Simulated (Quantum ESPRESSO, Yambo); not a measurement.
Two runs on RbCl (Fm-3m).

```xyz
2
Lattice="0.0000 3.2895 3.2895 3.2895 0.0000 3.2895 3.2895 3.2895 0.0000" Properties=species:S:1:pos:R:3 pbc="T T T"
Rb    0.0000    0.0000    0.0000
Cl    3.2895    3.2895    3.2895
```

The cell and positions come from the Crystallography Open Database and are kept as given unless a step says otherwise.

The first (Yambo, G0W0 on PBE, norm-conserving files, 4×4×4 mesh, 268 bands, screening to 217.7 eV, Godby-Needs plasmon pole) moved the gap on the mesh from 5.00 eV to 7.89 eV.

**Question.** What gap does the second give (Yambo, one-shot COHSEX on PBE, norm-conserving files, 4×4×4 mesh, 268 bands, screening to 217.7 eV, static)?

9.87 eV, that is +1.98 eV from the first. The static limit lacks the factor Z and usually overshoots.

In the one-shot COHSEX run levels were corrected at 1 k point alone, so a gap called «on the mesh» is the least over those, and an edge elsewhere would be missed.

The many-body steps are scalar-relativistic: spin-orbit coupling is not in them.

Wall times in the study that this comes from, which may hold more runs than are used here (PBE, RbCl, 2 atoms, cutoff 50 Ry), all on 4 MPI ranks of Arm Neoverse V2, shared host:

| program | run | k-mesh | bands | wall time |
| --- | --- | --- | --- | --- |
| Quantum ESPRESSO's pw.x | SCF | 6×6×6 | – | 2.9 s |
| Quantum ESPRESSO's pw.x | states at fixed density | 4×4×4 | 646 | 85 s |

Each time is that of one step. Some steps read the files of earlier runs, which need not all be listed here.

[Paths, hosts, dates, memory and timing lines, banners, echoed tables and standing remarks are left out of the program output.]

[Logs are printed without paths, hosts, clocks, repeated set-up lines and the standing remarks that a program may print on its own settings, such as how far it seeks lower states.]

[Runs of the session that timed out or met a known fault of the program may be left out.]

[Hosts, paths, dates, database ids (printed as entryN), source tags and the programs' standing remarks are cut or masked in the printed files.]

[This study's Quantum ESPRESSO runs used version 7.5.]
